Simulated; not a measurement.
# IrO2 (P4_2/mnm): modes against biaxial strain in the (001) plane, that of a and b, part 3 of 3

Aim: how do the optical modes of IrO2 (P4_2/mnm) shift and split under this strain?

DFT PBEsol, scalar-relativistic, plane waves, PAW; PAW set soft_1.

So far, highest optical mode at the zone centre (no LO-TO term) (cm⁻¹): step 4 (modes at rest) 750; step 6 (strain 4 %) 690.

## 8. Modes of this member: biaxial strain of -4 % in the (001) plane, that of a and b

The zone-centre modes follow for biaxial strain of -4 % in the (001) plane, that of a and b.

The input, input.yaml:

```yaml
crystal:
  lattice:
    - [4.2924704732, 0.0, 0.0]
    - [0.0, 4.2924704732, 0.0]
    - [0.0, 0.0, 3.2324205824]
  atoms:
    - { symbol: O, position: [0.3135023978, 0.3135023978, 0.0] }
    - { symbol: O, position: [0.1864976022, 0.8135023978, 0.5] }
    - { symbol: O, position: [0.6864976022, 0.6864976022, 0.0] }
    - { symbol: O, position: [0.8135023978, 0.1864976022, 0.5] }
    - { symbol: Ir, position: [0.0, 0.0, 0.0] }
    - { symbol: Ir, position: [0.5, 0.5, 0.5] }
kpoints:
  mp_grid: { grid: [8, 8, 12] }
hamiltonian:
  xc: pbesol
  pseudopotentials: { kind: paw, paw: { folder: soft_1 }, xc_functional: pbe }
scf:
  occupations: { method: methfessel_paxton, width: 0.2 }
output:
  eigenvalues: true
phonons:
  method: dfpt
```

The run is started by

```bash
> dft run input.yaml --threads 4 --pin off --max-ram 16384MiB --backend cpu --events-out ev --progress --plain --runs-dir out
```

Numbers of over 12 decimals in the logs are rounded to 6 here.

The program printed:

```text
[...]
Crystal: 6 atoms, lattice volume = 59.558 Å³
Basis set: ecut = 420 eV, 1131 PW (Γ), exchange–correlation on 60×60×48 points (8 copies of the dense FFT grid, shifted against one another)
Bands: 35, of which v1, the nominal top of the filled ones, is band 29 counted from 1 (28 counted from 0)
Symmetry: 16 space group operations
k-points: 238 of 768 (irreducible under 2 space group operations, time reversal used)
[...]
k-point 2: bands = [... 25 lower, 13.9750, 14.0648, 14.5156, 14.5156, 17.1079, 17.7876, 19.6996, 19.6996, ... 2 higher]
  k-point 237: bands = [... 25 lower, 13.5945, 14.7290, 14.7290, 15.4935, 15.4935, 17.7872, 17.7872, 19.6854, ... 2 higher]
[...]
ASR residual: 1.791e-5 → 0.000e0 eV/Å²; symmetrization residual: 3.701e-6 eV/Å²
  ASR residual per site (eV/Å²): 1.79e-5 1.79e-5 1.79e-5 1.79e-5 1.26e-5 1.26e-5
[...]
[key lines of the parts left out:]
SCF converged after 11 iterations
Free energy (F): -25839.003189 eV
Fermi energy:    15.966260 eV
```

Run time: 2 min. Hardware: 4 threads of Arm Neoverse N1, shared host; peak memory 1.6 GiB.

This step gave:

```yaml
sum_rule_residual_before_enforcement: 1.79e-5 eV/Å²
highest_optical_mode_at_the_zone_centre_no_lo_to_term: 862.1 cm⁻¹
lowest_optical_zone_centre_mode: 139.2 cm⁻¹
```

Patterns of degenerate modes are one choice out of their space. Modes at Γ, with each element's share of the kinetic energy:

| mode | frequency (cm⁻¹) | symmetry | O % | Ir % |
| --- | --- | --- | --- | --- |
| 1 | 0.0 | acoustic | 14 | 86 |
| 2 | 0.0 | acoustic | 14 | 86 |
| 3 | 0.0 | acoustic | 14 | 86 |
| 4 | 139.2 | B1g | 100 | 0 |
| 5 | 191.0 | B1u | 3 | 97 |
| 6 | 258.6 | Eu | 4 | 96 |
| 7 | 258.6 | Eu | 4 | 96 |
| 8 | 359.8 | A2g | 100 | 0 |
| 9 | 379.5 | Eu | 89 | 11 |
| 10 | 379.5 | Eu | 89 | 11 |
| 11 | 603.9 | Eg | 100 | 0 |
| 12 | 603.9 | Eg | 100 | 0 |
| 13 | 708.4 | A2u | 86 | 14 |
| 14 | 727.2 | B1u | 97 | 3 |
| 15 | 830.4 | Eu | 93 | 7 |
| 16 | 830.4 | Eu | 93 | 7 |
| 17 | 847.5 | B2g | 100 | 0 |
| 18 | 862.1 | A1g | 100 | 0 |

The lowest optical mode is real, 139 cm⁻¹, and the highest lies at 862.1 cm⁻¹.

For the highest optical mode at the zone centre (no LO-TO term), step 4 gave 750 cm⁻¹; this run, with strain -4 %, gives 862 cm⁻¹ (+15 %).

## 9. All members side by side

The members are set side by side, also those not shown above.

Stress is positive in compression; energies are extrapolated to zero smearing, and E0 is that at rest; the edges not held and the atoms are relaxed in each cell; all runs use 8×8×12 k points and Methfessel-Paxton smearing of 0.2 eV. State of the crystal along the series:

| strain (%) | in-plane stress (GPa) | free strain along c (%) | E - E0 (meV/atom) |
| --- | --- | --- | --- |
| -4 | 23.09 | 2.495 | 56.14 |
| -3 | 16.47 | 1.885 | 30.62 |
| -2 | 10.45 | 1.267 | 13.21 |
| -1 | 4.976 | 0.6388 | 3.193 |
| 0 | -7.98e-4 | 0 | 0 |
| 1 | -4.527 | -0.6519 | 3.022 |
| 2 | -8.647 | -1.315 | 11.76 |
| 3 | -12.4 | -1.99 | 25.72 |
| 4 | -15.82 | -2.674 | 44.48 |

Optical modes are counted from below at rest and tracked from member to member by their patterns, and modes that stay within 0.3 cm⁻¹ of each other stand once; labels, where given, are those at rest; the 10 lowest of 11 levels; the edges not held and the atoms are relaxed in each cell; all runs use 8×8×12 k points and Methfessel-Paxton smearing of 0.2 eV. Optical modes along the series:

| strain (%) | optical mode 1 B1g (cm⁻¹) | optical mode 2 B1u (cm⁻¹) | optical mode 3 Eu (cm⁻¹) | optical mode 4 A2g (cm⁻¹) | optical mode 5 Eu (cm⁻¹) | optical mode 6 Eg (cm⁻¹) | optical mode 7 A2u (cm⁻¹) | optical mode 8 B1u (cm⁻¹) | optical mode 9 B2g (cm⁻¹) | optical mode 10 A1g (cm⁻¹) |
| --- | --- | --- | --- | --- | --- | --- | --- | --- | --- | --- |
| -4 | 139.2 | 191 | 258.6 | 359.8 | 379.5 | 603.9 | 708.4 | 727.2 | 847.5 | 862.1 |
| -3 | 152.7 | 189.4 | 253.3 | 363.9 | 378.9 | 596.3 | 706.2 | 724.3 | 818.2 | 831.6 |
| -2 | 163.4 | 187.5 | 247.7 | 367.2 | 377.6 | 588.1 | 703.6 | 721 | 789.9 | 802.5 |
| -1 | 172 | 185.5 | 241.8 | 369.9 | 375.8 | 579.6 | 700.4 | 717.1 | 762.5 | 774.5 |
| 0 | 179 | 183.2 | 235.8 | 371.9 | 373.4 | 570.6 | 696.8 | 712.8 | 736.1 | 747.7 |
| 1 | 184.6 | 180.8 | 229.6 | 373.2 | 370.5 | 561.4 | 692.6 | 708 | 710.5 | 721.9 |
| 2 | 189.2 | 178.3 | 223.1 | 374 | 367 | 551.9 | 687.9 | 702.7 | 685.7 | 697 |
| 3 | 192.7 | 175.7 | 216.5 | 374.3 | 363 | 542.1 | 682.8 | 696.9 | 661.7 | 672.9 |
| 4 | 195.3 | 172.9 | 209.6 | 373.9 | 358.3 | 532.2 | 677 | 690.5 | 638.3 | 649.7 |

Value and slope at zero strain of a cubic (a lower polynomial where under five rows exist) through the rows within 2 % of rest. Slopes at rest:

| mode | frequency (cm⁻¹) | shift per percent of strain (cm⁻¹) | shift per GPa of compressive stress (cm⁻¹) |
| --- | --- | --- | --- |
| optical mode 1 B1g | 179 | 6.26 | -1.32 |
| optical mode 2 B1u | 183.2 | -2.32 | 0.49 |
| optical mode 3 Eu | 235.8 | -6.15 | 1.3 |
| optical mode 4 A2g | 371.9 | 1.67 | -0.35 |
| optical mode 5 Eu | 373.4 | -2.65 | 0.56 |
| optical mode 6 Eg | 570.6 | -9.1 | 1.92 |
| optical mode 7 A2u | 696.8 | -3.92 | 0.83 |
| optical mode 8 B1u | 712.8 | -4.57 | 0.96 |
| optical mode 9 B2g | 736.1 | -26.01 | 5.48 |
| optical mode 10 A1g | 747.7 | -26.33 | 5.55 |
| optical mode 11 Eu | 749.8 | -20.98 | 4.42 |

## 10. What came out

* members: 9
* highest optical mode at the zone centre (no LO-TO term), at rest: 749.8 cm⁻¹
* biaxial modulus in the (001) plane, that of a and b: 474 GPa
* optical mode 8 B1u, shift per percent: -4.57 cm⁻¹
* optical mode 9 B2g, shift per percent: -26.01 cm⁻¹
* optical mode 10 A1g, shift per percent: -26.33 cm⁻¹
* optical mode 11 Eu, shift per percent: -20.98 cm⁻¹

In words: The stress changes by 4.74 GPa for each percent, a biaxial modulus of 474 GPa in the (001) plane, that of a and b. For each percent the free edge responds with -0.65 %. Within 2 % of rest optical mode 1 B1g and optical mode 4 A2g bend away from a straight line, so a single slope holds only near rest. The fastest shift in the table of slopes is -26.3 cm⁻¹ for each percent (optical mode 10 A1g), or 5.5 cm⁻¹ for each GPa of compressive stress. For small strain, the measured shift of a line that Raman or infrared light can see, divided by its slope, estimates the stress, if the state of stress is of this kind. These are harmonic frequencies at zero temperature: anharmonic shifts, linewidths and thermal expansion are left out. Spin-orbit coupling is left out, which can matter for the heavy elements here. With no gap, or one that is small against the smearing, the frequencies hang on the k mesh and the smearing, most of all near Kohn anomalies. A semilocal functional can close a gap that the real compound would have, so the metallic treatment may be an artefact of the level. The PAW files were made for PBE; the program adapts parts of them to the functional of the run, but their partial waves stay those of PBE, an approximation that was not tested in this session. Only the zone centre was solved, so an instability at another wavevector cannot show here.

[Logs are printed without paths, hosts, clocks, repeated set-up lines and the standing remarks that a program may print on its own settings, such as how far it seeks lower states.]

[Hosts, paths, dates, database ids (printed as entryN), source tags and the programs' standing remarks are cut or masked in the printed files.]
